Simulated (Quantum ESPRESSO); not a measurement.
# Angle-resolved view of the (100) face of fcc Al (6-atom slab), part 2 of 8

Wanted: the bands by layer, the work function or ionisation potential, and valence spectra of the (100) face of fcc Al (6-atom slab).

What experiments report for this system:
- Work function, clean Al(100): 4.41 eV (quoted literature experimental value). Quoted in “Microstructure, Corrosion and Mechanical Properties of TiC Particles/Al-5Mg Composite Fillers for Tungsten Arc Welding of 5083 Aluminum Alloy”, 2019, pmc:6766326.
- Band energy, surface-state band bottom at Gamma-bar, energy below Fermi level: 2.76 eV (angle-resolved UPS (He I); sputtered and annealed clean single-crystal surface; Band bottom from a parabolic fit to the photoemission dispersion; Table II credits the experimental values to ref. 10). Quoted in “Theoretical analysis of the electronic structure of the stable and metastable c(2x2) phases of Na on Al(001): Comparison with angle-resolved ultra-violet photoemission spectra”, 1998, arxiv:cond-mat/9808012.

Quantum ESPRESSO 7.5; DFT, PBEsol, plane waves, ultrasoft GBRV pseudopotentials, scalar-relativistic.

So far. Step 2 (Projected DOS and spectra): At the Fermi level the DOS is 0.45 states/eV a cell, and on the broadened curves Al 3p holds 59 % of the total there.

## Step 3: Relaxation

System of this step: Al. The cell holds 6 atoms: 6 Al. Its edges and angles: a = 2.864 Å, b = 4.050 Å, c = 24.124 Å, α = 90.0°, β = 90.0°, γ = 135.0°. It derives from Al. How the cell was made: stoichiometric; both faces alike. Regions: L1, 1 atom (1 Al); L2, 1 atom (1 Al); L3, 1 atom (1 Al); mid, 1 atom (1 Al); rest, 2 atoms (2 Al). Vacuum lies along c.

Levels and vacuum steps follow bond lengths, so the atoms are relaxed first. 2 atoms are held to stand for the bulk.

relax.in reads:

```
&control
  calculation = 'relax'
  prefix = 'pes'
  outdir = './tmp'
  pseudo_dir = './pp'
  tprnfor = .true.
  nstep = 45
  forc_conv_thr = 0.00117
/
&system
  ibrav = 0
  nat = 6
  ntyp = 1
  ecutwfc = 40.0
  ecutrho = 200.0
  occupations = 'smearing'
  nbnd = 17
  smearing = 'fd'
  degauss = 0.00367
/
&electrons
  conv_thr = 6e-09
  mixing_beta = 0.3
  electron_maxstep = 120
  mixing_mode = 'local-TF'
/
&ions
/
ATOMIC_SPECIES
Al 26.9815 al_pbesol_v1.uspp.F.UPF
CELL_PARAMETERS angstrom
 2.863506692 0.000000000 0.000000000
 -2.863506692 2.863506692 0.000000000
 0.000000000 0.000000000 24.124025000
ATOMIC_POSITIONS crystal
Al 1.000000000 1.000000000 0.709832833
Al 1.000000000 0.500000000 0.625899700
Al 1.000000000 1.000000000 0.541966567 0 0 0
Al 1.000000000 0.500000000 0.458033433 0 0 0
Al 1.000000000 1.000000000 0.374100300
Al 1.000000000 0.500000000 0.290167167
K_POINTS automatic
14 14 1 0 0 0
```

Launch:

```
$ OMP_NUM_THREADS=1 mpirun -n 8 pw.x -nk 8 -in relax.in > relax.out
```

The program printed:

```text
[banner, memory and clock lines left out]
Program PWSCF v.7.5 starts

          URL

     Message from routine setup:
     using ibrav=0 with symmetry is DISCOURAGED, use correct ibrav instead

     G-vector sticks info

     bravais-lattice index     =            0
     lattice parameter (alat)  =       5.4112  a.u.
     unit-cell volume          =    1334.8817 (a.u.)^3
     number of atoms/cell      =            6
     number of atomic types    =            1
     number of electrons       =        18.00
     number of Kohn-Sham states=           17
     kinetic-energy cutoff     =      40.0000  Ry
     charge density cutoff     =     200.0000  Ry
     scf convergence threshold =      6.0E-09
     mixing beta               =       0.3000
     number of iterations used =            8  local-TF  mixing
     energy convergence thresh.=      1.0E-04
     force convergence thresh. =      1.2E-03
     Exchange-correlation= SLA  PW   PSX  PSC
                           (   1   4  10   8   0   0   0)
     nstep                     =           45

     celldm(1)=   5.411243  celldm(2)=   0.000000  celldm(3)=   0.000000
     celldm(4)=   0.000000  celldm(5)=   0.000000  celldm(6)=   0.000000

     crystal axes: (cart. coord. in units of alat)
               a(1) = (   1.000000   0.000000   0.000000 )
               a(2) = (  -1.000000   1.000000   0.000000 )
               a(3) = (   0.000000   0.000000   8.424644 )

     reciprocal axes: (cart. coord. in units 2 pi/alat)
               b(1) = (  1.000000  1.000000 -0.000000 )
               b(2) = (  0.000000  1.000000  0.000000 )
               b(3) = (  0.000000 -0.000000  0.118699 )

     PseudoPot. # 1 for Al read from file:
     ./pp/al_pbesol_v1.uspp.F.UPF
     Pseudo is Ultrasoft + core correction, Zval =  3.0
     Generated by new atomic code, or converted to UPF format
     Using radial grid of  893 points,  3 beta functions with:
                l(1) =   0
                l(2) =   1
                l(3) =   2
     Q(r) pseudized with  8 coefficients,  rinner =    0.900   0.900   0.900
                                                       0.900   0.900

     atomic species   valence    mass     pseudopotential
     Al                3.00    26.98150     Al( 1.00)

     16 Sym. Ops., with inversion, found ( 8 have fractional translation)

   Cartesian axes

     site n.     atom                  positions (alat units)
         1        Al     tau(   1) = (   0.0000000   1.0000000   5.9800890  )
         2        Al     tau(   2) = (   0.5000000   0.5000000   5.2729823  )
         3        Al     tau(   3) = (   0.0000000   1.0000000   4.5658755  )
         4        Al     tau(   4) = (   0.5000000   0.5000000   3.8587687  )
         5        Al     tau(   5) = (   0.0000000   1.0000000   3.1516619  )
         6        Al     tau(   6) = (   0.5000000   0.5000000   2.4445551  )

     number of k points=    36  Fermi-Dirac smearing, width (Ry)=  0.0037
                       cart. coord. in units 2pi/alat
        k(    1) = (   0.0000000   0.0000000   0.0000000), wk =   0.0102041
        k(    2) = (   0.0000000   0.0714286   0.0000000), wk =   0.0408163
        k(    3) = (   0.0000000   0.1428571   0.0000000), wk =   0.0408163
        k(    4) = (   0.0000000   0.2142857   0.0000000), wk =   0.0408163
        k(    5) = (   0.0000000   0.2857143   0.0000000), wk =   0.0408163
        k(    6) = (   0.0000000   0.3571429   0.0000000), wk =   0.0408163
        k(    7) = (   0.0000000   0.4285714   0.0000000), wk =   0.0408163
        k(    8) = (   0.0000000  -0.5000000   0.0000000), wk =   0.0204082
        k(    9) = (   0.0714286   0.0714286   0.0000000), wk =   0.0408163
        k(   10) = (   0.0714286   0.1428571   0.0000000), wk =   0.0816327
        k(   11) = (   0.0714286   0.2142857   0.0000000), wk =   0.0816327
        k(   12) = (   0.0714286   0.2857143   0.0000000), wk =   0.0816327
        k(   13) = (   0.0714286   0.3571429   0.0000000), wk =   0.0816327
        k(   14) = (   0.0714286   0.4285714   0.0000000), wk =   0.0816327
        k(   15) = (   0.0714286   0.5000000   0.0000000), wk =   0.0408163
        k(   16) = (   0.1428571   0.1428571   0.0000000), wk =   0.0408163
[...]
k(   29) = (   0.2857143   0.4285714   0.0000000), wk =   0.0816327
        k(   30) = (   0.2857143   0.5000000   0.0000000), wk =   0.0408163
        k(   31) = (   0.3571429   0.3571429   0.0000000), wk =   0.0408163
        k(   32) = (   0.3571429   0.4285714   0.0000000), wk =   0.0816327
        k(   33) = (   0.3571429   0.5000000   0.0000000), wk =   0.0408163
        k(   34) = (   0.4285714   0.4285714   0.0000000), wk =   0.0408163
        k(   35) = (   0.4285714   0.5000000   0.0000000), wk =   0.0408163
        k(   36) = (  -0.5000000  -0.5000000   0.0000000), wk =   0.0102041

     Dense  grid:    63733 G-vectors     FFT dimensions: (  25,  36, 216)

     Smooth grid:    45595 G-vectors     FFT dimensions: (  24,  32, 192)

     Initial potential from superposition of free atoms

     starting charge      17.9859, renormalised to      18.0000

     negative rho (up, down):  1.094E-04 0.000E+00
     Starting wfcs are   24 randomized atomic wfcs

     per-process dynamical memory:    50.0 Mb

     Self-consistent Calculation

     iteration #  1     ecut=    40.00 Ry     beta= 0.30
     Davidson diagonalization with overlap
     ethr =  1.00E-02,  avg # of iterations =  3.6

     negative rho (up, down):  4.099E-06 0.000E+00

     total energy              =     -39.93119107 Ry
     estimated scf accuracy    <       0.56541173 Ry

     iteration #  2     ecut=    40.00 Ry     beta= 0.30
     Davidson diagonalization with overlap
     ethr =  3.14E-03,  avg # of iterations =  1.0

     total energy              =     -39.88505626 Ry
     estimated scf accuracy    <       0.34272243 Ry

     iteration #  3     ecut=    40.00 Ry     beta= 0.30
     Davidson diagonalization with overlap
     ethr =  1.90E-03,  avg # of iterations =  1.2

     total energy              =     -39.90413761 Ry
     estimated scf accuracy    <       0.01209237 Ry

     iteration #  4     ecut=    40.00 Ry     beta= 0.30
     Davidson diagonalization with overlap
     ethr =  6.72E-05,  avg # of iterations =  7.4

     negative rho (up, down):  2.981E-04 0.000E+00

     total energy              =     -39.90257106 Ry
     estimated scf accuracy    <       0.01350659 Ry

     iteration #  5     ecut=    40.00 Ry     beta= 0.30
     Davidson diagonalization with overlap
     ethr =  6.72E-05,  avg # of iterations =  2.2

[...]
convergence has been achieved in   9 iterations

[...]
Forces acting on atoms (cartesian axes, Ry/au):

[...]
atom    5 type  1   force =     0.00000000    0.00000000   -0.00042164
     atom    6 type  1   force =     0.00000000    0.00000000    0.00148083

     Total force =     0.002177     Total SCF correction =     0.000001
     Energy error            =      1.0E-05 Ry
     Gradient error          =      1.5E-03 Ry/Bohr

     number of scf cycles    =   7
     number of bfgs steps    =   6

     energy             old  =     -39.9023138278 Ry
     energy             new  =     -39.9023240887 Ry

     CASE: energy            _new < energy            _old

     new trust radius        =       0.0041270436 bohr
     new conv_thr            =            6.0E-11 Ry

ATOMIC_POSITIONS (crystal)
Al               1.0000000000        1.0000000000        0.7095484004
Al               1.0000000000        0.5000000000        0.6249922206
Al               1.0000000000        1.0000000000        0.5419665670    0   0   0
Al               1.0000000000        0.5000000000        0.4580334330    0   0   0
Al               1.0000000000        1.0000000000        0.3750077794
Al               1.0000000000        0.5000000000        0.2904515996

     XML data file
     NEW-OLD atomic charge density approx. for the potential

[...]
per-process dynamical memory:    54.1 Mb

     Self-consistent Calculation

[...]
Threshold (ethr) on eigenvalues was too large:
     Diagonalizing with lowered threshold

[...]
total energy              =     -39.90233036 Ry
[...]
total energy              =     -39.90233036 Ry
     estimated scf accuracy    <          1.3E-09 Ry

     iteration #  6     ecut=    40.00 Ry     beta= 0.30
[...]
total energy              =     -39.90233037 Ry
     estimated scf accuracy    <          1.5E-09 Ry

     iteration #  7     ecut=    40.00 Ry     beta= 0.30
     Davidson diagonalization with overlap
     ethr =  7.19E-12,  avg # of iterations =  1.9

     negative rho (up, down):  1.443E-04 0.000E+00

     total energy              =     -39.90233036 Ry
     estimated scf accuracy    <          7.6E-10 Ry

     iteration #  8     ecut=    40.00 Ry     beta= 0.30
     Davidson diagonalization with overlap
     ethr =  4.21E-12,  avg # of iterations =  1.0

     negative rho (up, down):  1.446E-04 0.000E+00

     total energy              =     -39.90233036 Ry
     estimated scf accuracy    <          3.8E-10 Ry

     iteration #  9     ecut=    40.00 Ry     beta= 0.30
     Davidson diagonalization with overlap
     ethr =  2.12E-12,  avg # of iterations =  1.2

     negative rho (up, down):  1.449E-04 0.000E+00

     End of self-consistent calculation

[...]
k = 0.0000-0.5000 0.0000 (  5698 PWs)   bands (ev):

[...]
k = 0.2857 0.3571 0.0000 (  5689 PWs)   bands (ev):

[...]
k = 0.2857 0.4286 0.0000 (  5665 PWs)   bands (ev):

[...]
5.5528

          k = 0.2857 0.5000 0.0000 (  5678 PWs)   bands (ev):

[...]
5.2745

          k = 0.3571 0.3571 0.0000 (  5688 PWs)   bands (ev):

[...]
5.3586

          k = 0.3571 0.4286 0.0000 (  5665 PWs)   bands (ev):

[...]
4.5659

          k = 0.3571 0.5000 0.0000 (  5674 PWs)   bands (ev):

    -2.4533  -2.4533  -1.8121  -1.8121  -0.7228  -0.7228   0.6376   0.6376
     2.3659   2.3659   2.6370   2.6370   3.2898   3.2898   4.2986   4.2986
     4.5507

          k = 0.4286 0.4286 0.0000 (  5660 PWs)   bands (ev):

    -2.6286  -1.9853  -0.9059  -0.7411  -0.1177   0.4215   0.6555   0.9366
     1.2632   2.2230   2.2642   2.3425   2.4617   3.1469   3.7189   3.9796
     4.2397

          k = 0.4286 0.5000 0.0000 (  5648 PWs)   bands (ev):

    -1.5578  -1.5578  -0.9237  -0.9237   0.1488   0.1488   1.2291   1.2291
     1.5128   1.5128   1.8794   1.8794   3.0011   3.0011   3.2295   3.2295
     4.3456

          k =-0.5000-0.5000 0.0000 (  5624 PWs)   bands (ev):

    -0.9118  -0.9118  -0.2882  -0.2882   0.4291   0.4291   0.7663   0.7663
     1.0643   1.0643   2.0944   2.0944   2.2285   2.2285   3.5895   3.5895
     3.8109

     the Fermi energy is     1.8208 ev

!    total energy              =     -39.90233037 Ry
     estimated scf accuracy    <          2.4E-11 Ry
     smearing contrib. (-TS)   =      -0.00197028 Ry
     internal energy E=F+TS    =     -39.90036008 Ry

     The total energy is F=E-TS. E is the sum of the following terms:
     one-electron contribution =    -243.98815566 Ry
     hartree contribution      =     127.01888100 Ry
     xc contribution           =     -25.26876307 Ry
     ewald contribution        =     102.33767764 Ry

     convergence has been achieved in   9 iterations

     negative rho (up, down):  1.449E-04 0.000E+00

     Forces acting on atoms (cartesian axes, Ry/au):

     atom    1 type  1   force =     0.00000000    0.00000000   -0.00152312
     atom    2 type  1   force =     0.00000000   -0.00000000    0.00066023
     atom    3 type  1   force =     0.00000000   -0.00000000   -0.00335680
     atom    4 type  1   force =     0.00000000   -0.00000000    0.00335680
     atom    5 type  1   force =     0.00000000    0.00000000   -0.00066023
     atom    6 type  1   force =     0.00000000    0.00000000    0.00152312

     Total force =     0.002348     Total SCF correction =     0.000007
     Energy error            =      6.3E-06 Ry
     Gradient error          =      1.5E-03 Ry/Bohr

     number of scf cycles    =   8
     number of bfgs steps    =   7

     energy             old  =     -39.9023240887 Ry
     energy             new  =     -39.9023303653 Ry

     CASE: energy            _new < energy            _old

     new trust radius        =       0.0045397480 bohr
     new conv_thr            =            6.0E-11 Ry

ATOMIC_POSITIONS (crystal)
Al               1.0000000000        1.0000000000        0.7094488179
Al               1.0000000000        0.5000000000        0.6249140612
Al               1.0000000000        1.0000000000        0.5419665670    0   0   0
Al               1.0000000000        0.5000000000        0.4580334330    0   0   0
Al               1.0000000000        1.0000000000        0.3750859388
Al               1.0000000000        0.5000000000        0.2905511821

     XML data file
     NEW-OLD atomic charge density approx. for the potential

     negative rho (up, down):  1.440E-04 0.000E+00

     per-process dynamical memory:    54.1 Mb

     Self-consistent Calculation

     iteration #  1     ecut=    40.00 Ry     beta= 0.30
     Davidson diagonalization with overlap
     ethr =  1.00E-06,  avg # of iterations =  2.0

     Threshold (ethr) on eigenvalues was too large:
     Diagonalizing with lowered threshold

     Davidson diagonalization with overlap
     ethr =  4.98E-08,  avg # of iterations =  1.4

     negative rho (up, down):  1.436E-04 0.000E+00

     total energy              =     -39.90233911 Ry
     estimated scf accuracy    <       0.00000988 Ry

     iteration #  2     ecut=    40.00 Ry     beta= 0.30
     Davidson diagonalization with overlap
     ethr =  5.49E-08,  avg # of iterations =  1.0

     negative rho (up, down):  1.424E-04 0.000E+00

     total energy              =     -39.90233860 Ry
     estimated scf accuracy    <       0.00000492 Ry

     iteration #  3     ecut=    40.00 Ry     beta= 0.30
     Davidson diagonalization with overlap
     ethr =  2.73E-08,  avg # of iterations =  1.0

     negative rho (up, down):  1.425E-04 0.000E+00

     total energy              =     -39.90233887 Ry
     estimated scf accuracy    <       0.00000003 Ry

     iteration #  4     ecut=    40.00 Ry     beta= 0.30
     Davidson diagonalization with overlap
     ethr =  1.81E-10,  avg # of iterations =  1.8

     negative rho (up, down):  1.42
```

Wall time 2 min (8 MPI ranks of Arm Neoverse V2, shared host); 16 min of CPU time.

The steps of the relaxation:

```
step  energy less that of the first step (eV)  largest force (eV/Å)
   1                                   0.0000                0.0715
   2                                  -0.0002                0.0647
   3                                  -0.0004                0.0573
   4                                  -0.0007                0.0481
   5                                  -0.0010                0.0564
   6                                  -0.0013                0.0692
   7                                  -0.0014                0.0812
   8                                  -0.0015                0.0863
   9                                  -0.0016                0.0906
  10                                  -0.0018                0.0953
  11                                  -0.0020                0.1008
  12                                  -0.0023                0.1071
```

The atoms that moved most (Å):

```
atom     dx     dy      dz  length
 Al5  0.000  0.000   0.032   0.032
 Al2  0.000  0.000  -0.032   0.032
 Al6  0.000  0.000   0.026   0.026
 Al1  0.000  0.000  -0.026   0.026
```

Numbers from this step:

```
free energy  : -542.8997 eV
Fermi energy : 1.815 eV
```

The relaxation ends 0.4 meV an atom lower, with a reported largest force of 0.11 eV/Å.

(Part 2 of 8 ends here.)

[Logs are printed without paths, hosts, clocks, repeated set-up lines and the standing remarks that a program may print on its own settings, such as how far it seeks lower states.]

[Hosts, paths, dates, database ids (printed as entryN), source tags and the programs' standing remarks are cut or masked in the printed files.]

[Maps of the electrostatic potential energy from the unnamed code leave out the sawtooth potential of an applied field or a dipole correction, so their vacuum need not be flat; work functions include it.]
